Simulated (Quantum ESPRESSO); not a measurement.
# CuH2O2 (Spertiniite): parallel and opposed starts

A self-consistent run ends on one state, which hangs on the start. Several orders of CuH2O2 (Spertiniite) are started in Quantum ESPRESSO and their energies compared.

Calculated with Quantum ESPRESSO 7.5; PBE with U = 6 eV on Cu d (ortho-atomic projectors); plane waves with GBRV 1.5 PBE potentials, no spin-orbit coupling.

Most raw output is cut from this account.

## 1. Set-up

The structure is orthorhombic, space group Cmc2_1 (No. 36). The conventional cell has a = 2.947 Å, b = 10.593 Å, c = 5.256 Å, α = 90.00°, β = 90.00°, γ = 90.00°. Nearest to Cu lie 5 O at 1.95 to 2.36 Å. Nearest to H lie 1 O at 1.00 Å. Nearest to H lie 1 O at 1.07 Å. Nearest to O lie 2 H at 1.00 to 1.92 Å and 2 Cu at 1.97 Å. O has 1 H at 1.07 Å and 3 Cu at 1.95 to 2.36 Å nearest. Farther neighbours and most contacts between anions are not listed.

The cell comes from the Crystallography Open Database.

## 2. Run 1 (ferro ++)

The signs are those of the starting moments on the seeded atoms, the atoms that are given a moment.

The input, pw.in:

```
&CONTROL
  calculation = 'scf'
  prefix = 'pwscf'
  outdir = './tmp'
  pseudo_dir = './pseudo'
  disk_io = 'nowf'
/
&SYSTEM
  ibrav = 0
  celldm(1) = 8
  nat = 10
  ntyp = 3
  ecutwfc = 40
  ecutrho = 280
  nbnd = 47
  occupations = 'smearing'
  smearing = 'fd'
  degauss = 0.00367493
  nspin = 2
  starting_magnetization(1) = 0.0526
  starting_magnetization(2) = 0
  starting_magnetization(3) = 0
/
&ELECTRONS
  conv_thr = 2d-08
  electron_maxstep = 150
  mixing_beta = 0.3
/
ATOMIC_SPECIES
Cu     63.5460 cu_pbe_v1.2.uspp.F.UPF
H       1.0080 h_pbe_v1.4.uspp.F.UPF
O      15.9990 o_pbe_v1.2.uspp.F.UPF
CELL_PARAMETERS alat
   0.3480757413678   -1.2511168023850    0.0000000000000
   0.3480757413678    1.2511168023850    0.0000000000000
   0.0000000000000    0.0000000000000    1.2416445501854
ATOMIC_POSITIONS crystal
Cu      0.8180000000    0.1820000000    0.2500000000
Cu      0.1820000000    0.8180000000    0.7500000000
H       0.4942000000    0.5058000000    0.4118000000
H       0.5058000000    0.4942000000    0.9118000000
H       0.0999000000    0.9001000000    0.1914000000
H       0.9001000000    0.0999000000    0.6914000000
O       0.4417000000    0.5583000000    0.2534000000
O       0.5583000000    0.4417000000    0.7534000000
O       0.2006000000    0.7994000000    0.1967000000
O       0.7994000000    0.2006000000    0.6967000000
K_POINTS automatic
8 8 4 0 0 0
HUBBARD {ortho-atomic}
U Cu-3d 6.0000
```

On the command line:

```
$ OMP_NUM_THREADS=1 mpirun -n 4 pw.x -nk 4 -in pw.in > pw.out
```

Run time: 1.8 min. Hardware: 4 MPI ranks of Arm Neoverse V2, shared host; peak memory 0.81 GiB; 7.3 min of CPU time.

Spin moment in the atom's sphere by atom:

```
atom  spin moment in the atom's sphere (μB)
 Cu1                                  0.752
 Cu2                                  0.752
  H3                                  0.000
  H4                                  0.000
  H5                                  0.004
  H6                                  0.004
  O7                                  0.057
  O8                                  0.057
  O9                                  0.053
 O10                                  0.053
```

Read from the output:

- smearing term TS: 4.69e-9 eV
- magnetization: 2 μB
- absolute magnetization: 2.148 μB
- final state: ferromagnetic

Spin density in the bc plane of the conventional cell at fractional x = 0.000, with atoms of Cu and H and O within 0.2 Å of it.

Ten even steps from '_' (-0.1 e/Å³) to '@' (2.5 e/Å³), each cell a mean:
```
____________________________________________________________
____________________________________________________________
________________________________________________::..________
______________________________________________..@@++________
____________________________________________________________
____________________________________________________________
____________________________________________________________
____________________________________________________________
____________________________________________________________
__________::..______________________________________________
________..@@++______________________________________________
____________________________________________________________
____________________________________________________________
____________________________________________________________
```
Columns run along b (10.6 Å), rows up along c (5.3 Å), edges of the conventional cell, whose origin can differ from the input's. Atoms in or near the plane, at fractional coordinates: Cu at (0.18, 0.25), Cu at (0.82, 0.75), H at (0.51, 0.41), H at (0.49, 0.91), H at (0.90, 0.19), H at (0.10, 0.69), O at (0.56, 0.25), O at (0.44, 0.75), O at (0.80, 0.20), O at (0.20, 0.70).

Valence density in the bc plane of the conventional cell at fractional x = 0.000, with atoms of Cu and H and O within 0.2 Å of it. It is the smooth field of the valence electrons, not physical close to the nuclei.

Ten steps, logarithmic in the rise over the least value, from '_' (0 e/Å³) to '@' (58 e/Å³), each cell a mean:
```
__________________________..::..____________________________
____________..________..::----::______________::----..______
________..::--::______::==++==::____________..++%%##--______
____..::--==++--..____::==++==::____________::**@@@@==..____
____..::--==++==..____..--==--..____________..==**++::______
______....----::________......________________..::..________
__________....______________________________________________
____________________________..::..__________________________
________::----..____________..----::..________....__________
______::**%%##--____________..--====--..____..----::..______
______::##@@%%==____________..--++++--..____::==++==::..____
______..==**++::______________::----::______::==++==::::____
________..::..________________......________..----::..______
______________________________________________....__________
```
Columns run along b (10.6 Å), rows up along c (5.3 Å), edges of the conventional cell, whose origin can differ from the input's. Atoms in or near the plane, at fractional coordinates: Cu at (0.18, 0.25), Cu at (0.82, 0.75), H at (0.51, 0.41), H at (0.49, 0.91), H at (0.90, 0.19), H at (0.10, 0.69), O at (0.56, 0.25), O at (0.44, 0.75), O at (0.80, 0.20), O at (0.20, 0.70).

## 3. Run 2, typed as antiferro +−

Edit pw.in of step 2 so:

```diff
@@ -11,6 +11,6 @@
   nat = 10
-  ntyp = 3
+  ntyp = 4
   ecutwfc = 40
   ecutrho = 280
-  nbnd = 47
+  nbnd = 46
   occupations = 'smearing'
@@ -20,4 +20,5 @@
   starting_magnetization(1) = 0.0526
-  starting_magnetization(2) = 0
+  starting_magnetization(2) = -0.0526
   starting_magnetization(3) = 0
+  starting_magnetization(4) = 0
 /
@@ -29,3 +30,4 @@
 ATOMIC_SPECIES
-Cu     63.5460 cu_pbe_v1.2.uspp.F.UPF
+Cu1    63.5460 cu_pbe_v1.2.uspp.F.UPF
+Cu2    63.5460 cu_pbe_v1.2.uspp.F.UPF
 H       1.0080 h_pbe_v1.4.uspp.F.UPF
@@ -37,4 +39,4 @@
 ATOMIC_POSITIONS crystal
-Cu      0.8180000000    0.1820000000    0.2500000000
-Cu      0.1820000000    0.8180000000    0.7500000000
+Cu1     0.8180000000    0.1820000000    0.2500000000
+Cu2     0.1820000000    0.8180000000    0.7500000000
 H       0.4942000000    0.5058000000    0.4118000000
@@ -50,2 +52,3 @@
 HUBBARD {ortho-atomic}
-U Cu-3d 6.0000
+U Cu1-3d 6.0000
+U Cu2-3d 6.0000
```

Run time: 1.8 min. Hardware: 4 MPI ranks; peak memory 0.87 GiB.

Spin moment in the atom's sphere by atom:

```
atom  spin moment in the atom's sphere (μB)
 Cu1                                  0.752
 Cu2                                 -0.752
  H3                                  0.000
  H4                                  0.000
  H5                                  0.004
  H6                                 -0.004
  O7                                  0.055
  O8                                 -0.055
  O9                                  0.055
 O10                                 -0.055
```

This step gave:

```yaml
smearing_term_ts: 3.61e-9 eV
magnetization: 0 μB
absolute_magnetization: 2.147 μB
final_state: antiferromagnetic
```

Spin density in the bc plane of the conventional cell at fractional x = 0.000, with atoms of Cu and H and O within 0.2 Å of it.

Ten even steps from '_' (-2.4 e/Å³) to '@' (2.5 e/Å³), each cell a mean:
```
============================================================
================================================++++========
================================================--==========
================================================__::========
==============================================++++++++======
================================================++++========
============================================================
============================================================
==================================++++======================
========++**++================++++++++========++++==========
========++@@##================++++++++======++++++====++====
==================================++++======++++++++++++====
============================================================
============================================================
```
Columns run along b (10.6 Å), rows up along c (5.3 Å), edges of the conventional cell, whose origin can differ from the input's. Atoms in or near the plane, at fractional coordinates: Cu at (0.18, 0.25), Cu at (0.82, 0.75), H at (0.51, 0.41), H at (0.49, 0.91), H at (0.90, 0.19), H at (0.10, 0.69), O at (0.56, 0.25), O at (0.44, 0.75), O at (0.80, 0.20), O at (0.20, 0.70).

Valence density in the bc plane of the conventional cell at fractional x = 0.000, with atoms of Cu and H and O within 0.2 Å of it. It is the smooth field of the valence electrons, not physical close to the nuclei.

Values in e/Å³, 8 rows by 16 columns, each cell a mean:
```
 0  0  0  0  0  0  0  1  1  0  0  0  0  1  0  0
 0  0  1  3  1  0  3  5  1  0  0  0 11 28  1  0
 0  1  3  6  1  0  2  3  0  0  0  0  6 16  1  0
 0  0  1  1  0  0  0  0  0  0  0  0  0  0  0  0
 0  0  1  1  0  0  0  0  1  1  0  0  0  0  0  0
 0  0 18 21  0  0  0  0  4  4  0  0  2  2  0  0
 0  0 10 12  0  0  0  0  3  3  0  0  5  4  1  0
 0  0  0  0  0  0  0  0  0  0  0  0  1  1  0  0
```
Columns run along b (10.6 Å), rows up along c (5.3 Å), edges of the conventional cell, whose origin can differ from the input's. Atoms in or near the plane, at fractional coordinates: Cu at (0.18, 0.25), Cu at (0.82, 0.75), H at (0.51, 0.41), H at (0.49, 0.91), H at (0.90, 0.19), H at (0.10, 0.69), O at (0.56, 0.25), O at (0.44, 0.75), O at (0.80, 0.20), O at (0.20, 0.70).

## 4. Run 3, typed as no spin polarisation

Edit pw.in of step 3 so:

```diff
@@ -11,3 +11,3 @@
   nat = 10
-  ntyp = 4
+  ntyp = 3
   ecutwfc = 40
@@ -18,7 +18,2 @@
   degauss = 0.00367493
-  nspin = 2
-  starting_magnetization(1) = 0.0526
-  starting_magnetization(2) = -0.0526
-  starting_magnetization(3) = 0
-  starting_magnetization(4) = 0
 /
@@ -30,4 +25,3 @@
 ATOMIC_SPECIES
-Cu1    63.5460 cu_pbe_v1.2.uspp.F.UPF
-Cu2    63.5460 cu_pbe_v1.2.uspp.F.UPF
+Cu     63.5460 cu_pbe_v1.2.uspp.F.UPF
 H       1.0080 h_pbe_v1.4.uspp.F.UPF
@@ -39,4 +33,4 @@
 ATOMIC_POSITIONS crystal
-Cu1     0.8180000000    0.1820000000    0.2500000000
-Cu2     0.1820000000    0.8180000000    0.7500000000
+Cu      0.8180000000    0.1820000000    0.2500000000
+Cu      0.1820000000    0.8180000000    0.7500000000
 H       0.4942000000    0.5058000000    0.4118000000
@@ -52,3 +46,2 @@
 HUBBARD {ortho-atomic}
-U Cu1-3d 6.0000
-U Cu2-3d 6.0000
+U Cu-3d 6.0000
```

The job ended after 46 s (4 MPI ranks; peak memory 0.6 GiB).

This step gave:

```yaml
smearing_term_ts: 0.02628 eV
final_state: non-magnetic (no spin polarisation)
```

## 5. What a mistake does

One input was spoiled on purpose, to see how the program answers.

Edit pw.in of step 4 so:

```diff
@@ -9,8 +9,7 @@
   ibrav = 0
-  celldm(1) = 8
   nat = 10
-  ntyp = 3
+  ntyp = 4
   ecutwfc = 40
   ecutrho = 280
-  nbnd = 46
+  nbnd = 47
   occupations = 'smearing'
@@ -18,2 +17,6 @@
   degauss = 0.00367493
+  nspin = 2
+  starting_magnetization(1) = 0.0526
+  starting_magnetization(2) = 0
+  starting_magnetization(3) = 0
 /
@@ -21,3 +24,3 @@
   conv_thr = 2d-08
-  electron_maxstep = 150
+  electron_maxstep = 60
   mixing_beta = 0.3
@@ -28,6 +31,6 @@
 O      15.9990 o_pbe_v1.2.uspp.F.UPF
-CELL_PARAMETERS alat
-   0.3480757413678   -1.2511168023850    0.0000000000000
-   0.3480757413678    1.2511168023850    0.0000000000000
-   0.0000000000000    0.0000000000000    1.2416445501854
+CELL_PARAMETERS angstrom
+   1.4735500000   -5.2965000000    0.0000000000
+   1.4735500000    5.2965000000    0.0000000000
+   0.0000000000    0.0000000000    5.2564000000
 ATOMIC_POSITIONS crystal
```

Wall time 0.48 s (4 MPI ranks); peak memory 0.06 GiB.

The input was rejected at the start.

The program's message: “card_atomic_species (5010): cannot read atomic specie from: CELL_PARAMETERS angstrom”

The fault put into the input: a wrong number of types.

## 6. Ranking

An order is kept where moments of 0.15 μB or more survive with the typed signs; meshes match where a doubled cell samples the same k points as the first cell.

Orders:

```
               start        final state  typed order kept  energy over the lowest (meV a seeded atom)  largest site moment (μB)  net moment (μB a cell of the first run)  mesh matched  CPU time (s)
            ferro ++      ferromagnetic               yes                                           0                    0.7518                                        2           yes         435.1
        antiferro +-  antiferromagnetic               yes                                      0.3838                    0.7517                                        0           yes         442.1
no spin polarisation       non-magnetic                 -                                       596.7                         0                                        0           yes         184.8
```

## 7. Occupations of the corrected shells in the lowest state

Occupations of the Hubbard shells:

```
block  type  shell  spin  electrons             occupation numbers
    1    Cu     3d    up      4.953  0.984 0.991 0.991 0.992 0.995
    1    Cu     3d  down      4.212  0.266 0.979 0.989 0.989 0.989
    2    Cu     3d    up      4.953  0.984 0.991 0.991 0.992 0.995
    2    Cu     3d  down      4.212  0.266 0.979 0.989 0.989 0.989
```

## 8. Outcome

| Item | Value |
| --- | --- |
| lowest state found | ferromagnetic (from ferro ++) |
| largest site moment | 0.752 μB |
| next state with moments | antiferromagnetic, 0.384 meV a seeded atom higher |
| state without moments (under the same U) | 597 meV a seeded atom higher |

**Reading.** The two lowest states lie so close that the mesh, the smearing, the functional or spin–orbit coupling could swap them. Under a U the spinless run pays the Hubbard penalty of a partly filled shell, so its energy overstates what forming the moments gains. Only these 3 starts were compared; other wavevectors, canted and longer-period orders were not.

[Logs and program files are shortened in this print: banners, set-up blocks, solver, clock and traceback lines can be left out without a mark of their own.]

[Logs are printed without paths, hosts, clocks, repeated set-up lines and the standing remarks that a program may print on its own settings, such as how far it seeks lower states.]

[Hosts, paths, dates, database ids (printed as entryN), source tags and the programs' standing remarks are cut or masked in the printed files.]

[Where a cell is said to come from a database of computed structures, the database is the Materials Project.]
